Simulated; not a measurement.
# The substitutional impurity Se_La in LiLaO2 (P2_1/c) at charge 0, part 2 of 2

Wanted: the geometry of Se_La at charge 0 in LiLaO2 (P2_1/c), and the states that it brings. We take a cell of 64 host atoms with 1 La taken out and 1 Se put in.

Plane-wave PAW DFT, PBEsol; relaxation and single points of a defect supercell.

So far: Set-up; Relaxation, PBEsol.

## Step 2: Relaxation, PBEsol (continued)

Level of this step: plane-wave PAW DFT, PBEsol; relaxation of all atoms of a defect supercell.

The steps of the relaxation (22 of 23):

```
step  energy less that of the first step (eV)  largest force component (eV/Å)
   1                                   0.0000                          0.8634
   2                                  -0.0217                          1.4495
   3                                  -1.2110                          0.3969
   4                                  -1.4039                          0.3609
   5                                  -1.6678                          0.5527
   6                                  -1.9297                          0.6735
   7                                  -1.9325                          2.7553
   8                                  -2.2688                          0.4347
   9                                  -2.4339                          0.3589
  10                                  -2.4887                          0.2498
  11                                  -2.5256                          0.1485
  13                                  -2.5819                          0.3533
  14                                  -2.6177                          0.1804
  15                                  -2.6472                          0.3706
  16                                  -2.6658                          0.1080
  17                                  -2.6756                          0.0946
  18                                  -2.6965                          0.1700
  19                                  -2.7141                          0.1790
  20                                  -2.7280                          0.0793
  21                                  -2.7331                          0.0541
  22                                  -2.7351                          0.0197
  23                                  -2.7351                          0.0197
```

The atoms that moved most (Å, from the sites as typed, ahead of the random displacement, the mean shift of all atoms taken out):

```
atom      dx      dy      dz  length
Li13   0.229  -0.046   0.670   0.710
Se17  -0.004  -0.698  -0.117   0.708
 Li5  -0.168  -0.013  -0.638   0.660
Li12  -0.091  -0.111  -0.629   0.645
 Li7   0.165  -0.478   0.053   0.508
 O46  -0.249   0.021  -0.317   0.404
 Li9   0.009   0.016   0.301   0.301
 O57  -0.147   0.017   0.212   0.259
```

The largest force component ends at 0.0197 eV/Å, within the tolerance of 0.02 eV/Å. The energy fell by 2.74 eV, counted from the randomly displaced start.

Neighbours of Se17 at the end:

```
atom  distance (Å)
 O61         1.815
 O46         1.954
 O49         2.159
 O34         2.377
 Li7         2.929
 Li1         2.969
 Li2         2.988
 Li5         3.034
 O57         3.050
```

Among the atoms that came to bonding distance: O46–Se17 1.95 Å (from 2.46); O61–Se17 1.81 Å (from 2.41).

## Step 3: Single point on the relaxed structure

Defect states can disperse in a cell of this size, so the energy is taken again at a 2×2×2 shifted mesh, on the relaxed structure. This run also reports how far each state near the gap is spread, and the spin density at the nuclei.

The sampling is now a 2×2×2 shifted mesh.

Input file q0_M1.point/input.yaml:

```yaml
crystal:
  checkpoint: "../q0_M1.relax.run"
  host: checkpoint
basis:
  ecutwfc: 420
  xc_grid: 2
hamiltonian:
  xc: pbesol
kpoints:
  mp_grid: { grid: [2, 2, 2], shift: [0.5, 0.5, 0.5] }
magnetization:
  spin_polarized: true
  initial_magnetization: 1
  spin_locking: { lock_magnetization: hard }
scf:
  occupations: { method: fermi_dirac, width: 0.01 }
  max_iter: 80
output:
  forces: true
  eigenvalues: true
  charged_corrections:
    epsilon: [4.5, 4.58, 4.51]
    static_epsilon: [[20.94, 0.0, 1.74], [0.0, 19.87, 0.0], [1.74, 0.0, 23.55]]
    defect_position: [0.313469, 0.497877, 0.614032]
  eigenstates: { localisation: true }
  populations: true
  efg: {}
  band_densities: [{ bands: [v1, v1] }, { bands: [c1, c1] }]
  write_density: true
  write_potential: true
  volumetric_format: npy
  elf: true
checkpoint:
  read: "../q0_M1.relax.run"
  write: "../q0_M1.point.run"
  compress: false
  write_wavefunctions: false
  write_every: 100000
```

Run with:

```
$ dft run input.yaml --threads 4 --pin off --max-ram 7536MiB --backend cpu --events-out ev --progress --plain --runs-dir out
```

Numbers of over 12 decimals in the logs are rounded to 6 here.

The program printed:

```text
[...]
crystal.checkpoint: the structure is that of <dir>, a `relax` run, at its step 23: its result, under pbesol at a charge of 0 e; 64 atoms read, 0 with a starting moment; crystal.structure_sha256 for this input is
La: projections on atomic orbitals take those of the free atom [Kr 4d10] 4f0 5s2 5p6 5d1 6s2, of charge +0.00 (hamiltonian.pseudopotentials.projection_atoms); the dataset's partial waves leave at most 1.9e-5 of an orbital's norm unspanned inside its sphere
La: output.efg is read without spin–orbit coupling, which moves field gradients at and beside such atoms by some per cent and up to a factor of two; PAW files take it under magnetization.noncollinear and magnetization.spin_orbit
[...]
Crystal: 64 atoms, lattice volume = 819.245 Å³
Basis set: ecut = 420 eV, 16015 PW (Γ), exchange–correlation on 150×128×150 points (8 copies of the dense FFT grid, shifted against one another)
Bands: 275, of which v1, the nominal top of the filled ones, is band 211 counted from 1 (210 counted from 0)
Symmetry: 1 space group operations
[...]
k-points: 4 of 8 (time reversal used)
[...]
Starting moments: Σ|m| = 1 μB on 64 of 64 sites; this step starts from the density that it was given
[...]
SCF iter   7: F=-119131.721577 eV  HF=-119131.721577 eV  |F-HF|=2.53e-9  |Δ(HF+E_count)|=   3.90e-9  Δρ=4.01e-7 (↑3.98e-7 ↓4.01e-7)  dr2=4.84e-9  dr2_m=7.67e-11  M=1.000 μB ∫|m|=1.088 μB  ethr=3.00e-12  ⟨swp⟩=6.9  Hψ=10776  notcnv=0
SCF 1 converged in 7 iterations: F = -119131.721577 eV  dr2 = 4.84e-9
[...]
SCF converged after 7 iterations
Stability checked in part: among states of this total moment the steps that led to this state did not find it unstable. No probe was made; neither looks for a lower state of another moment (fixed_total_moment; see scf.lower_state_search)
Magnetization: 1.0000 μB (211.0000 up, 210.0000 down)
Absolute magnetization: 1.0738 μB (∫|ρ↑−ρ↓|, with the PAW one-centre terms)
[...]
Per-site moments (μB) at R_I (Å): [(0.00134633, 0.753890), (-0.000219608, 0.784981), (6.73377382820094e-5, 0.790174), [... 61 left out ...]
Free energy (F): -119131.721577 eV
[...]
Internal energy: -119131.721577 eV  (E = F + TS)
E sigma→0 (E₀):  -119131.721577 eV
Fermi energy:    9.689232 (↑ 10.712198, ↓ 9.227600) eV
[...]
--- Forces (eV/Å), atoms counted from 1 ---
  atom   1  Li     0.00405137     0.00632743     0.00577997
  atom   2  Li     0.00385651    -0.00553910     0.00114435
  [... 4 atoms left out ...]
  atom   7  Li     0.00130961     0.01185522     0.00359936
  [... 4 atoms left out ...]
  atom  12  Li    -0.00578336    -0.00149138    -0.00161808
  [... 4 atoms left out ...]
  atom  17  Se    -0.00956871    -0.01065765     0.01190718
  [... 16 atoms left out ...]
  atom  34  O     -0.00664757    -0.01618938    -0.00146950
  [... 5 atoms left out ...]
  atom  40  O     -0.00321128    -0.00865747    -0.00171680
  atom  41  O      0.00022705    -0.00997480    -0.00453007
  [... 4 atoms left out ...]
  atom  46  O     -0.01049425     0.01259147    -0.01419238
  [... 2 atoms left out ...]
  atom  49  O      0.00738542    -0.00482839     0.02074103
  [... 7 atoms left out ...]
  atom  57  O      0.00103447    -0.00171551    -0.00095959
  [... 3 atoms left out ...]
  atom  61  O      0.02060257    -0.00243939    -0.01768498
  [... 3 atoms left out ...]
  max |Σ_I F_I| component: 1.49e-5 eV/Å
--- PAW observables at the nuclei: V_zz in 10²¹ V/m², potentials from the cell's mean, atoms counted from 1 ---
  [... 12 lines on atoms farther from the defect left out ...]
  atom   7  Li V_zz =    +0.182020   η = 0.9433   by run symmetry: allowed
            electrostatic potential = -174.062703 V   contact ρ = 93.030672 e/Å³   contact ρ_s (e/Å³): all electrons -0.001074, valence -0.001091
  [... 8 lines on atoms farther from the defect left out ...]
  atom  12  Li V_zz =    -0.159919   η = 0.5279   by run symmetry: allowed
[...]
atom  17  Se V_zz =   -50.343472   η = 0.1620   by run symmetry: allowed
[...]
atom  34  O  V_zz =    +5.378746   η = 0.3948   by run symmetry: allowed
[...]
atom  40  O  V_zz =    +1.620943   η = 0.5945   by run symmetry: allowed
[...]
atom  41  O  V_zz =    +1.254335   η = 0.9912   by run symmetry: allowed
[...]
atom  46  O  V_zz =    +8.478006   η = 0.0324   by run symmetry: allowed
[...]
atom  49  O  V_zz =    +5.783844   η = 0.2857   by run symmetry: allowed
[...]
atom  57  O  V_zz =    -1.868343   η = 0.6591   by run symmetry: allowed
[...]
atom  61  O  V_zz =   +12.572684   η = 0.2426   by run symmetry: allowed
[...]
--- Band table (eV; the first three rows and the last of 8) ---
[...]
[... further k-points left out ...]
--- Löwdin populations: 64 sites ---
  site symbol       q [e]    m [muB]
     0     Li      2.2671    -0.0001
     1     Li      2.2630    -0.0006
  [... 4 atoms left out ...]
     6     Li      2.2672     0.0003
  [... 4 atoms left out ...]
    11     Li      2.2654    -0.0001
  [... 4 atoms left out ...]
    16     Se     14.8806     0.4557
  [... 16 atoms left out ...]
    33      O      6.7085     0.2033
  [... 5 atoms left out ...]
    39      O      6.6785     0.0087
    40      O      6.6912     0.0114
  [... 4 atoms left out ...]
    45      O      6.6507     0.0463
  [... 2 atoms left out ...]
    48      O      6.7672     0.0555
  [... 7 atoms left out ...]
    56      O      6.8313     0.0330
  [... 3 atoms left out ...]
    60      O      6.7026     0.1093
  [... 3 atoms left out ...]
  spilling = 0.004652 (of n_electrons = 421.000000)
--- Band densities, each state counted as filled ---
  window                                       electrons  max residual (eV)  cut levels
  bands: [v1, v1]                    1.000000 + 1.000000             8.7e-5           0
  bands: [c1, c1]                    1.000000 + 1.000000             1.5e-4           0
```

Run time: 3.8 min. Hardware: 4 threads of Arm Neoverse V1, shared host; peak memory 4.8 GiB.

Under PBEsol at a 2×2×2 shifted mesh the largest force component on this structure is 0.02 eV/Å.

From eigenstates.tsv, first k-point; energies on the run's zero. The participation number counts the atoms that a state is spread over, of 64; bands count from 0.

```
spin  band  energy (eV)  occupation  participation  largest share on  share
down   204        8.162        1.00           28.4               O51   0.09
down   205        8.197        1.00           31.3               O41   0.07
down   206        8.212        1.00           33.0               O50   0.05
down   207        8.228        1.00           26.1               O50   0.08
down   208        8.303        1.00           29.8               O44   0.06
down   209        8.398        1.00           27.5               O62   0.07
down   210       10.006        0.00            5.1              Se17   0.38
down   211       12.172        0.00            9.3              Se17   0.28
down   212       12.518        0.00           34.9              La20   0.08
down   213       12.563        0.00           31.9              La31   0.08
down   214       12.621        0.00           29.0              La18   0.09
  up   205        8.175        1.00           30.3               O43   0.07
  up   206        8.202        1.00           29.2               O52   0.08
  up   207        8.218        1.00           26.3               O50   0.08
  up   208        8.291        1.00           29.1               O44   0.07
  up   209        8.384        1.00           27.9               O37   0.07
  up   210        9.386        1.00            5.6              Se17   0.35
  up   211       12.041        0.00            7.1              Se17   0.32
  up   212       12.497        0.00           35.6              Se17   0.07
  up   213       12.536        0.00           33.8              La20   0.07
  up   214       12.607        0.00           30.1              La18   0.09
  up   215       12.658        0.00           32.4              La23   0.07
```

Under PBEsol at the first k-point of a 2×2×2 shifted mesh, the highest filled state is spin up, spread over 6 of 64 atoms, and the lowest empty one, 0.62 eV above it, is spin down, spread over 5 of 64 atoms.

Löwdin populations of the atoms near the centre, and their excess over far atoms of the same element, which can also hold differences between inequivalent host sites (the log counts sites from 0):

```
atom  distance from the centre (Å)  electrons  excess
Se17                          0.71     14.881       -
 O46                          2.10      6.651  -0.034
 Li7                          2.25      2.267   0.009
 O61                          2.28      6.703   0.018
 O49                          2.29      6.767   0.082
 O57                          2.65      6.831   0.146
 O34                          2.65      6.708   0.024
 O41                          2.71      6.691   0.006
```

The largest moments in the atoms' spheres: O34 0.18, Se17 0.14, O61 0.09, O49 0.05, O46 0.04, O57 0.03 μB.

Isotropic hyperfine couplings from the contact spin densities (Fermi contact term with core polarisation, no dipolar part), the largest:

```
atom  isotope  distance from the centre (Å)  contact spin density (e/Å³)  A (MHz)
Se17     77Se                          0.71                         3.20    406.3
 O34      17O                          2.65                        0.467    -41.9
 O61      17O                          2.28                        0.206    -18.5
La23    139La                          4.82                        0.134     12.6
La31    139La                          3.67                       -0.128    -12.1
 O57      17O                          2.65                        0.104     -9.4
Li16      7Li                          4.61                       0.0300      7.7
 O49      17O                          2.29                       0.0817     -7.3
La27    139La                          3.83                       0.0630      5.9
La25    139La                          3.78                       0.0581      5.5
```

Spin density in the ac plane at fractional y = 0.498, through the centre, with atoms of Li and Se and La and O within 0.45 Å of it.

Ten even steps from '0' (-0.07 e/Å³) to '9' (0.23 e/Å³), each cell a mean:
```
2222222222222222222222222222222
2222222222222222222222222222222
2222222222222222222222222222222
2222222222222222222222222222222
2222222222222222222222222222222
2222222222222222222222222222222
2222222222222222222222222222222
2223322222232222222222222222222
2246422223443222222222222222222
2243235314643222222222222222222
2222489104532222222222222222222
2223698323322222222222222222222
2223454222222222222222222222222
2222222222222222222222222222222
2222223222222222222222222222222
2222222222222222222222222222222
2222222222222222222222222222222
2222222222222222222222222222222
2222222222222222222222222222222
2222222222222222222222222222222
2222222222222222222222222222222
2222222222222222222222222222222
2222222222222222222222222222222
2222222222222222222222222222222
```
Columns run along a (11.0 Å), rows up along c (11.0 Å). Atoms in or near the plane, at fractional coordinates: Li at (0.49, 0.74), Se at (0.25, 0.55), La at (0.82, 0.12), La at (0.19, 0.89), La at (0.69, 0.39), O at (0.63, 0.17), O at (0.38, 0.85), O at (0.87, 0.34).

ELF in the ac plane at fractional y = 0.498, through the centre, with atoms of Li and Se and La and O within 0.45 Å of it. It is the smooth field of the valence electrons, not physical close to the nuclei.

Values, 13 rows by 16 columns, each cell a mean:
```
0.10 0.15 0.62 0.67 0.73 0.25 0.63 0.60 0.21 0.04 0.13 0.42 0.56 0.40 0.09 0.07
0.09 0.50 0.54 0.35 0.59 0.56 0.77 0.76 0.25 0.05 0.43 0.80 0.77 0.40 0.06 0.11
0.06 0.36 0.64 0.55 0.19 0.55 0.62 0.27 0.29 0.04 0.25 0.46 0.28 0.07 0.04 0.05
0.16 0.47 0.47 0.16 0.11 0.19 0.10 0.08 0.19 0.04 0.05 0.13 0.33 0.31 0.05 0.06
0.66 0.81 0.61 0.41 0.73 0.86 0.42 0.08 0.14 0.09 0.16 0.65 0.80 0.63 0.07 0.10
0.47 0.49 0.52 0.66 0.50 0.80 0.28 0.13 0.07 0.04 0.31 0.68 0.64 0.35 0.05 0.13
0.08 0.19 0.68 0.59 0.53 0.32 0.06 0.06 0.05 0.06 0.32 0.50 0.42 0.09 0.19 0.18
0.24 0.07 0.30 0.69 0.78 0.43 0.06 0.16 0.13 0.40 0.62 0.43 0.71 0.36 0.75 0.70
0.15 0.04 0.43 0.71 0.50 0.12 0.06 0.10 0.08 0.58 0.63 0.65 0.37 0.69 0.77 0.66
0.05 0.03 0.07 0.09 0.11 0.11 0.04 0.05 0.05 0.22 0.39 0.21 0.11 0.37 0.35 0.12
0.06 0.05 0.09 0.44 0.68 0.48 0.07 0.12 0.30 0.71 0.76 0.34 0.53 0.66 0.71 0.16
0.13 0.06 0.36 0.78 0.80 0.52 0.05 0.10 0.57 0.79 0.62 0.45 0.60 0.31 0.69 0.13
0.06 0.05 0.24 0.41 0.32 0.10 0.09 0.09 0.17 0.33 0.14 0.39 0.64 0.55 0.21 0.06
```
Columns run along a (11.0 Å), rows up along c (11.0 Å). Atoms in or near the plane, at fractional coordinates: Li at (0.49, 0.74), Se at (0.25, 0.55), La at (0.82, 0.12), La at (0.19, 0.89), La at (0.69, 0.39), O at (0.63, 0.17), O at (0.38, 0.85), O at (0.87, 0.34).

Electrostatic potential energy in the ac plane at fractional y = 0.498, through the centre, with atoms of Li and Se and La and O within 0.45 Å of it. With pseudopotentials it is smooth inside the atoms' cores, unlike the true potential.

Values in eV, 13 rows by 16 columns, each cell a mean:
```
 12   8 -11 -24 -13   8   7   9  12  12  13  11   7  12  12  12
 12  -4 -27 -20 -12   4 -23   0  11  12  13   1  -1  13  13  13
 10   1 -15  -8   8  12   8   8  -4   7  13  12  12  13  12  12
 10   8   9  12  12  13  12   4   0  11  13  12  12  12   6   1
  8 -17   4   4  -4   2  12  12  11  11  12   5  -9  10   8   9
 11   9   5  -7  -2  -4  12  12   9   9  12   5   4  12  12  12
 12  12   4  -8  -5   8  12  11  11  10   3  -7   0  10  12  12
 12  12  11  -2  -5  12  12  13  12   0 -24 -23 -15   8  -3   6
 12  12  13   6   9  12  13  13  11  -8 -28 -22   2   2 -19   7
 12  13  13  12  12  12  10   6   9   7   3   8  10   8   8  11
 13  14  13  11   5  11   3   0  11  -1  -1  10  -9 -23 -15   7
 13  13  13  -1  -7  12  10  11  11  -8   4  -1 -27 -19 -16   9
 12  12  11   8   8  11  12  12  12  13  11   2 -15 -10   6  12
```
Columns run along a (11.0 Å; values clipped at the 3rd and 97th percentile), rows up along c (11.0 Å). Atoms in or near the plane, at fractional coordinates: Li at (0.49, 0.74), Se at (0.25, 0.55), La at (0.82, 0.12), La at (0.19, 0.89), La at (0.69, 0.39), O at (0.63, 0.17), O at (0.38, 0.85), O at (0.87, 0.34).

From the caveats of place-levels on the PBEsol run of this state at a 2×2×2 shifted mesh, each cut to its opening words:

- charge 0 (1 μB): its displacements don't fall off away from the defect: farther atoms stand 0.049 Å off the host's places

## Step 4: Outcome

| Item | Value |
| --- | --- |
| charge | 0 |
| total moment | 1.00 μB, locked in the input |
| energy gained in the first finished relaxation of this state as set up | 2.74 eV, from the randomly displaced start |
| largest displacement from the ideal sites | 0.71 Å |
| neighbours of Se17 | O 1.81, O 1.95, O 2.16, O 2.38, Li 2.93, Li 2.97, Li 2.99 Å |
| move of Se17 off its site | 0.71 Å |
| highest filled state at the first k-point | spin up, spread over 6 of 64 atoms |
| lowest empty state at the first k-point | 0.62 eV above it, spin down, spread over 5 of 64 atoms |
| largest contact hyperfine coupling | 406 MHz (77Se, Se17) |

**Reading.** At charge 0 the cell relaxes by 2.74 eV from its start (a figure that depends in part on that start) in its first finished relaxation; after the last one (PBEsol) atoms stand up to 0.71 Å from the ideal sites; at the first k-point the highest filled state is spread over 6 of 64 atoms and the lowest empty one lies 0.62 eV above it. place-levels (PBEsol) holds charge 0 at 1 μB, and puts (+1/0) at 1.93 eV above the valence top, with a gap of 3.74 eV. The energy fell by 2.735 eV from the randomly displaced start; against the sites as typed, Li13 ends farthest off, by 0.71 Å, once the mean shift is taken out. Se17 ends 0.71 Å from where it was put, so the defect's name tells the start alone. What this leaves open: PBEsol makes the gap too small and tends to spread out bound carriers; spin–orbit coupling, which can matter with heavy atoms, is left out.

[Logs are printed without paths, hosts, clocks, repeated set-up lines and the standing remarks that a program may print on its own settings, such as how far it seeks lower states.]

[Hosts, paths, dates, database ids (printed as entryN), source tags and the programs' standing remarks are cut or masked in the printed files.]

[A defect's name tells the site on which it was built; relaxed atoms can leave that site.]

[For some hosts the program warned that the k-mesh of the response run may be too coarse for force constants and the static dielectric constant; such warnings are not shown here.]
